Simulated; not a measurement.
## CaTiO3 (I4/mcm): how G0W0 depends on its starting point

Aim: G0W0 for CaTiO3 (I4/mcm) on several starting functionals, at one mesh, band count and screening cutoff.

Program: an electronic-structure code. Level of theory: G0W0 on several functionals, plane waves, PAW. Results are calculated unless marked as measured.

This is a report of a sequence of runs, with most program output left out.

In doubt: masses and optical values from hybrid runs of this build are listed as unsure (steps 3, 4), which bears on the screening that GW takes from such a start.

**1. Starting point**

The structure is tetragonal, space group I4/mcm (No. 140). The conventional cell has a = 5.498 Å, b = 5.498 Å, c = 7.783 Å, α = 90.00°, β = 90.00°, γ = 90.00°. Nearest to Ca lie 12 O at 2.63 to 2.87 Å. Nearest to Ti lie 6 O at 1.95 Å. Nearest to O lie 2 Ti at 1.95 Å and 4 Ca at 2.75 Å. Nearest to O lie 2 Ti at 1.95 Å and 4 Ca at 2.63 to 2.87 Å. Farther neighbours and most contacts between anions are not listed.

The cell and positions come from the Crystallography Open Database and are kept as given unless a step says otherwise.

**2. G0W0 on LDA**

G0W0 replaces the xc potential by the self-energy, built once from these orbitals. Only a window of levels is corrected, while the sums run over the empty bands that the input names. This step takes hard PAW files.

This step: G0W0 on LDA, plane waves, PAW.

input.yaml

```yaml
crystal:
  lattice:
    - [-2.7492, 2.7492, 3.8914]
    - [2.7492, -2.7492, 3.8914]
    - [2.7492, 2.7492, -3.8914]
  atoms:
    - { symbol: Ca, position: [0.75, 0.25, 0.5] }
    - { symbol: Ca, position: [0.25, 0.75, 0.5] }
    - { symbol: Ti, position: [0.0, 0.0, 0.0] }
    - { symbol: Ti, position: [0.5, 0.5, 0.0] }
    - { symbol: O, position: [0.25, 0.25, 0.0] }
    - { symbol: O, position: [0.75, 0.75, 0.0] }
    - { symbol: O, position: [0.7284, 0.2284, 0.9568] }
    - { symbol: O, position: [0.2284, 0.2716, 0.5] }
    - { symbol: O, position: [0.2716, 0.7716, 0.0432] }
    - { symbol: O, position: [0.7716, 0.7284, 0.5] }
kpoints:
  mp_grid: { grid: [4, 4, 4] }
hamiltonian:
  xc: lda
  pseudopotentials: { kind: paw, source: dft }
scf:
  occupations: { method: fixed }
gw:
  n_empty_bands: 699
  ecut_chi: 190.0
  qp_bands: [v3, c3]
  qp_kpoints: band_edges
  screening: { model: contour_deformation }
```

Command:

```bash
$ dft run input.yaml --threads 4 --pin off --max-ram 138240MiB --backend cuda --events-out ev --progress --plain --runs-dir out --devices 1 --max-vram 26GiB
```

The job ended after 70 s (1 × NVIDIA H100 80GB HBM3 (shared by 3 runs) with 4 threads of AMD EPYC 7R13 (Zen 3), shared host; peak memory 3.5 GiB).

Numbers from this step:

* bands summed: 739
* RPA ε∞ on this mesh (eigenvalues): 6.396, 6.396, 6.432
* plane waves in the screening matrix: 725
* q-points in the mesh: 64
* G0W0 gap on the mesh: 3.592 eV
* k of the valence top: 0, 0, 0
* k of the conduction bottom: 0, 0, 0
* starting gap on the mesh: 1.857 eV
* Z at the valence top: 0.7120
* Z at the conduction bottom: 0.7355
* least direct G0W0 gap on the computed points: 3.592 eV

The gap on the mesh goes from 1.86 eV to 3.59 eV, a correction of +1.74 eV. Between the two edge states, bare exchange in place of the xc potential would open the gap by 12.62 eV, and correlation takes back 10.88 eV.

**3. G0W0 on HSE06**

One-shot GW remembers its start. Another functional's orbitals and levels show by how much.

This step: G0W0 on HSE06, plane waves, PAW.

Changes to input.yaml since step 2:

```diff
@@ -19,3 +19,3 @@
 hamiltonian:
-  xc: lda
+  xc: hse06
   pseudopotentials: { kind: paw, source: dft }
```

Run time: 3.1 min. Hardware: 1 × NVIDIA H100 80GB HBM3 (shared by 3 runs) with 4 threads; peak memory 4.3 GiB.

Numbers from this step:

```
bands summed                                 : 739
RPA ε∞ on this mesh (eigenvalues)            : 4.356, 4.356, 4.378
plane waves in the screening matrix          : 725
q-points in the mesh                         : 64
G0W0 gap on the mesh                         : 3.909 eV
k of the valence top                         : 0, 0, 0
k of the conduction bottom                   : 0, 0, 0
starting gap on the mesh                     : 3.408 eV
Z at the valence top                         : 0.7594
Z at the conduction bottom                   : 0.7772
least direct G0W0 gap on the computed points : 3.909 eV
```

Against the run with 4×4×4 mesh, 699 empty bands, screening to 190 eV, hard PAW files on LDA, the gap moves by +0.32 eV, while the start moved by +1.55 eV.

**4. G0W0 on PBE0**

This step: G0W0 on PBE0, plane waves, PAW.

Changes to input.yaml since step 3:

```diff
@@ -19,3 +19,3 @@
 hamiltonian:
-  xc: hse06
+  xc: pbe0
   pseudopotentials: { kind: paw, source: dft }
```

It took 3.2 min on 1 × NVIDIA H100 80GB HBM3 (shared by 3 runs) with 4 threads; peak memory 4.3 GiB.

This step gave:

```
bands summed                                 : 739
RPA ε∞ on this mesh (eigenvalues)            : 4.048, 4.048, 4.067
plane waves in the screening matrix          : 725
G0W0 gap on the mesh                         : 4.177 eV
k of the valence top                         : 0, 0, 0
k of the conduction bottom                   : 0, 0, 0
starting gap on the mesh                     : 4.153 eV
least direct G0W0 gap on the computed points : 4.177 eV
```

Against the run with 4×4×4 mesh, 699 empty bands, screening to 190 eV, hard PAW files on HSE06, the gap moves by +0.27 eV, while the start moved by +0.75 eV.

**5. The starts together**

All on the 4×4×4 mesh with 699 empty bands and screening to 190 eV. Times are wall times on 1 × NVIDIA H100 80GB HBM3 (shared by 3 runs) with 4 threads of AMD EPYC 7R13 (Zen 3), shared host, good to a factor of about two.

| start | starting gap (eV) | shift (eV) | G0W0 gap (eV) | RPA ε∞ (harmonic mean) | Z (valence, conduction) | time |
| --- | --- | --- | --- | --- | --- | --- |
| LDA | 1.86 | +1.74 | 3.59 | 6.41 | 0.71, 0.74 | 70 s |
| HSE06 | 3.41 | +0.50 | 3.91 | 4.36 | 0.76, 0.78 | 3.1 min |
| PBE0 | 4.15 | +0.02 | 4.18 | 4.05 | 0.77, 0.79 | 3.2 min |

How the two edges are built up, in eV (the quasiparticle level is the starting level plus Σx plus Σc less Vxc):

```
  run               edge  start      Σx     Σc     Vxc     Z     QP
  LDA        valence top   8.55  -25.73   4.24  -21.08  0.71   8.14
  LDA  conduction bottom  10.41  -12.74  -6.64  -20.71  0.74  11.73
HSE06        valence top   7.97  -26.00   3.96  -22.07  0.76   7.99
HSE06  conduction bottom  11.37  -12.08  -6.15  -18.75  0.78  11.89
 PBE0        valence top   7.57  -26.01   3.82  -22.47  0.77   7.85
 PBE0  conduction bottom  11.72  -12.06  -6.00  -18.36  0.79  12.02
```

For a hybrid start, Vxc holds its share of exact exchange.

**6. Results**

| Quantity | Value |
| --- | --- |
| G0W0@LDA | 3.59 eV (start 1.86 eV) |
| G0W0@HSE06 | 3.91 eV (start 3.41 eV) |
| G0W0@PBE0 | 4.18 eV (start 4.15 eV) |
| known limits | not at the basis limit |

In words: The starting gaps span 2.30 eV and the G0W0 gaps 0.59 eV. Between LDA and PBE0, 0.59 eV of the 2.30 eV survives, 25 %. PBE0 screens less than LDA (ε∞ 4.05 against 6.41). Of the 0.59 eV by which its G0W0 gap is higher, the correlation part gives +1.06 eV, and exchange with the one-particle terms, which follow the orbitals, −0.47 eV. The smallest correction, +0.02 eV, is on PBE0, the start nearest to reproducing itself. Bands and cutoff are finite, so the gap is not at the basis limit. The miss can reach some tenths of an eV and take either sign; the mesh is an error of its own.

[Paths, hosts, dates, memory and timing lines, banners, echoed tables and standing remarks are left out of the program output.]

[Logs are printed without paths, hosts, clocks, repeated set-up lines and the standing remarks that a program may print on its own settings, such as how far it seeks lower states.]

[Runs of the session that timed out or met a known fault of the program may be left out.]

[Cells called generated may have been cut or substituted from an entry of the Crystallography Open Database or the Materials Project.]

[Hosts, paths, dates, database ids (printed as entryN), source tags and the programs' standing remarks are cut or masked in the printed files.]
